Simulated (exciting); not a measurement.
# Core excitons at the F K edge of CaF2 (Fluorite)

How far do the exchange and direct terms reshape the F K edge of CaF2 (Fluorite)? The measurement to meet: F K-edge XANES, fluorescence yield on CaF2 powder, reported in Investigation of per- and polyfluoroalkyl substances (PFAS) in soils and sewage sludges by fluorine K-edge XANES spectroscopy and combustion ion chromatography (pmc:8989862, 2021), with white line at 688 eV, first feature above at 691.3 eV and second feature above at 694.7 eV.

Program: exciting sodium. Level of theory: X-ray absorption, core-level Bethe-Salpeter equation, exchange and statically screened direct term, Tamm-Dancoff, all-electron LAPW+lo PBE. Results are calculated unless marked as measured.

## Step 1: Starting point

It takes space group Fm-3m (No. 225, cubic). The conventional cell has a = 5.462 Å, b = 5.462 Å, c = 5.462 Å, α = 90.00°, β = 90.00°, γ = 90.00°. Nearest to Ca lie 8 F at 2.37 Å. F has 4 Ca at 2.37 Å nearest. Farther neighbours and most contacts between anions are not listed.

Coordinates:

```xyz
3
Lattice="0.0000 2.7310 2.7310 2.7310 0.0000 2.7310 2.7310 2.7310 0.0000" Properties=species:S:1:pos:R:3 pbc="T T T"
Ca    0.0000    0.0000    0.0000
F     4.0965    4.0965    4.0965
F     1.3655    1.3655    1.3655
```

Differences between curves are given as r.m.s. difference over r.m.s. height.

## Step 2: Ground state

The species files are the program's own, with muffin-tin radii set in the input.

The input, input.xml:

```
<input>
  <title>CaF2</title>
  <structure speciespath="." autormt="false" epslat="1.0e-5">
    <crystal>
      <basevect>0.0000000000 5.1608420454 5.1608420454</basevect>
      <basevect>5.1608420454 0.0000000000 5.1608420454</basevect>
      <basevect>5.1608420454 5.1608420454 0.0000000000</basevect>
    </crystal>
    <species speciesfile="Ca.xml" rmt="2.464">
      <atom coord="0.0000000000 0.0000000000 0.0000000000"/>
    </species>
    <species speciesfile="F.xml" rmt="1.871">
      <atom coord="0.7500000000 0.7500000000 0.7500000000"/>
      <atom coord="0.2500000000 0.2500000000 0.2500000000"/>
    </species>
  </structure>
  <groundstate do="fromscratch" xctype="GGA_PBE" ngridk="4 4 4" rgkmax="7" gmaxvr="14" nempty="8" swidth="0.001" maxscl="100" epsengy="1e-5"/>
</input>
```

Started as:

```
OMP_NUM_THREADS=1 mpirun -n 4 exciting
```

Log:

```text
EXCITING SODIUM started
********************************************************************************
* Ground-state run starting from atomic densities                              *
********************************************************************************
+ Starting initialization                                                      +
 Lattice vectors (cartesian) :
      0.0000000000      5.1608420454      5.1608420454
      5.1608420454      0.0000000000      5.1608420454
      5.1608420454      5.1608420454      0.0000000000
 Reciprocal lattice vectors (cartesian) :
     -0.6087364476      0.6087364476      0.6087364476
      0.6087364476     -0.6087364476      0.6087364476
      0.6087364476      0.6087364476     -0.6087364476
 Unit cell volume                           :     274.9107337371
 Brillouin zone volume                      :       0.9022936648
 Species :    1 (Ca)
     parameters loaded from                 :    Ca.xml
     name                                   :    calcium
     nuclear charge                         :     -20.00000000
     electronic charge                      :      20.00000000
     atomic mass                            :   73057.72470000
     muffin-tin radius                      :       2.46400000
     # of radial points in muffin-tin       :     350
     atomic positions (lattice) :
       1 :   0.00000000  0.00000000  0.00000000
 Species :    2 (F)
     parameters loaded from                 :    F.xml
     name                                   :    fluorine
     nuclear charge                         :      -9.00000000
     electronic charge                      :       9.00000000
     atomic mass                            :   34631.97043000
     muffin-tin radius                      :       1.87100000
     # of radial points in muffin-tin       :     250
     atomic positions (lattice) :
       1 :   0.75000000  0.75000000  0.75000000
       2 :   0.25000000  0.25000000  0.25000000
 Total number of atoms per unit cell        :       3
 Spin treatment                             :    spin-unpolarised
 Number of Bravais lattice symmetries       :      48
 Number of crystal symmetries               :      48
 k-point grid                               :       4    4    4
 Total number of k-points                   :       8
 k-point set is reduced with crystal symmetries
 R^MT_min * |G+k|_max (rgkmax)              :       7.00000000
 Species with R^MT_min                      :       2 (F)
 Maximum |G+k| for APW functions            :       3.74131480
 Maximum |G| for potential and density      :      14.00000000
 G-vector grid sizes                        :      36    36    36
 Total number of G-vectors                  :   12675
 Maximum angular momentum used for
     APW functions                          :       8
     computing H and O matrix elements      :       8
     potential and density                  :       8
     inner part of muffin-tin               :       2
 Total nuclear charge                       :     -38.00000000
 Total electronic charge                    :      38.00000000
 Total core charge                          :      14.00000000
 Total valence charge                       :      24.00000000
 Number of empty states                     :       8
 Total number of valence states             :      21
 Maximum Hamiltonian size                   :     277
 Maximum number of plane-waves              :     259
 Total number of local-orbitals             :      18
 Exchange-correlation type                  :      20
     Perdew-Burke-Ernzerhof, Phys. Rev. Lett. 77, 3865 (1996)
     Generalised gradient approximation (GGA)
 Smearing scheme                            :    Gaussian
 Smearing width                             :       0.00100000
 Using multisecant Broyden potential mixing
+ Ending initialization                                                        +
********************************************************************************
* Groundstate module started                                                   *
********************************************************************************
 Output level for this task is set to normal
+ Self-consistent loop started                                                 +
 Density and potential initialised from atomic data
+ SCF iteration number :    1                                                  +
 Total energy                               :      -885.66245268
 _______________________________________________________________
 Fermi energy                               :         0.04652255
 Kinetic energy                             :       883.88869275
 Coulomb energy                             :     -1711.96812118
 Exchange energy                            :       -56.13946481
 Correlation energy                         :        -1.44355944
 DOS at Fermi energy (states/Ha/cell)       :         0.00000000
 Electron charges :
     core                                   :        14.00000000
     core leakage                           :         0.00000001
     valence                                :        24.00000000
     interstitial                           :         1.71478663
     charge in muffin-tin spheres :
                  atom     1    Ca          :        18.13447651
                  atom     2     F          :         9.07536843
                  atom     3     F          :         9.07536843
     total charge in muffin-tins            :        36.28521337
     total charge                           :        38.00000000
 Estimated fundamental gap                  :         0.33429534
        valence-band maximum at    7      0.5000  0.5000  0.0000
     conduction-band minimum at    1      0.0000  0.0000  0.0000
[... further iterations ...]
| Convergence targets achieved. Performing final SCF iteration                 +
 Total energy                               :      -880.45326020
 _______________________________________________________________
 Fermi energy                               :         0.11708647
 Kinetic energy                             :       885.49355127
 Coulomb energy                             :     -1708.84695596
 Exchange energy                            :       -55.65816962
 Correlation energy                         :        -1.44168589
 DOS at Fermi energy (states/Ha/cell)       :         0.00000000
 Electron charges :
     core                                   :        14.00000000
     core leakage                           :         0.00000001
     valence                                :        24.00000000
     interstitial                           :         2.02611383
     charge in muffin-tin spheres :
                  atom     1    Ca          :        18.26409313
                  atom     2     F          :         8.85489652
                  atom     3     F          :         8.85489652
     total charge in muffin-tins            :        35.97388617
     total charge                           :        38.00000000
 Estimated fundamental gap                  :         0.26916248
        valence-band maximum at    7      0.5000  0.5000  0.0000
     conduction-band minimum at    1      0.0000  0.0000  0.0000
+ Self-consistent loop stopped                                                 +
 STATE.OUT is written
********************************************************************************
* Groundstate module stopped                                                   *
********************************************************************************
 Total time spent (seconds)                 :        14.31
- CAUTION! Warnings have been written in file WARNING.OUT !                    -
| EXCITING SODIUM stopped                                                      =
```

Wall time 15 s (4 MPI ranks of Arm Neoverse V1, shared host).

The warnings file holds hints only, no warning.

The mesh shows a gap of 7.32 eV. Core levels (Dirac, from the valence top):

| atom | level | energy (eV) |
| --- | --- | --- |
| Ca | 1s1/2 | -3937.7 |
| Ca | 2s1/2 | -403.0 |
| Ca | 2p1/2 | -325.8 |
| Ca | 2p3/2 | -322.1 |
| F | 1s1/2 | -651.1 |

## Step 3: A richer basis for the empty states

Each species file gets more local orbitals, built from u and its energy derivative at 0.15 Ha and u at 0.9 Ha.

input.xml is that of step 2.

The input, SPECIES.xml, added lines:

```
<lo l="L">  <!-- L = 0, 1, 2 -->
  <wf matchingOrder="0" trialEnergy="0.1500" searchE="false"/>
  <wf matchingOrder="1" trialEnergy="0.1500" searchE="false"/>
  <wf matchingOrder="0" trialEnergy="0.9000" searchE="false"/>
</lo>
```

Started as:

```
OMP_NUM_THREADS=1 mpirun -n 4 exciting
```

Log:

```text
EXCITING SODIUM started
********************************************************************************
* Ground-state run starting from atomic densities                              *
********************************************************************************
+ Starting initialization                                                      +
[... lattice and species ...]
 Spin treatment                             :    spin-unpolarised
 Number of Bravais lattice symmetries       :      48
[...]
+ Self-consistent loop stopped                                                 +
 STATE.OUT is written
********************************************************************************
* Groundstate module stopped                                                   *
********************************************************************************
 Total time spent (seconds)                 :        14.91
- CAUTION! Warnings have been written in file WARNING.OUT !                    -
| EXCITING SODIUM stopped                                                      =
[key lines of the parts left out:]
Total energy                               :      -880.45465410
Fermi energy                               :         0.11737579
```

Wall time 16 s (4 MPI ranks).

Against the first ground state the total energy moves by -13 meV an atom and the gap by -0.02 eV.

(Part 1 of 3 ends here.)

[Banner, clock and machine lines of the logs are left out without a mark of their own.]

[Logs are printed without paths, hosts, clocks, repeated set-up lines and the standing remarks that a program may print on its own settings, such as how far it seeks lower states.]

[Hosts, paths, dates, database ids (printed as entryN), source tags and the programs' standing remarks are cut or masked in the printed files.]
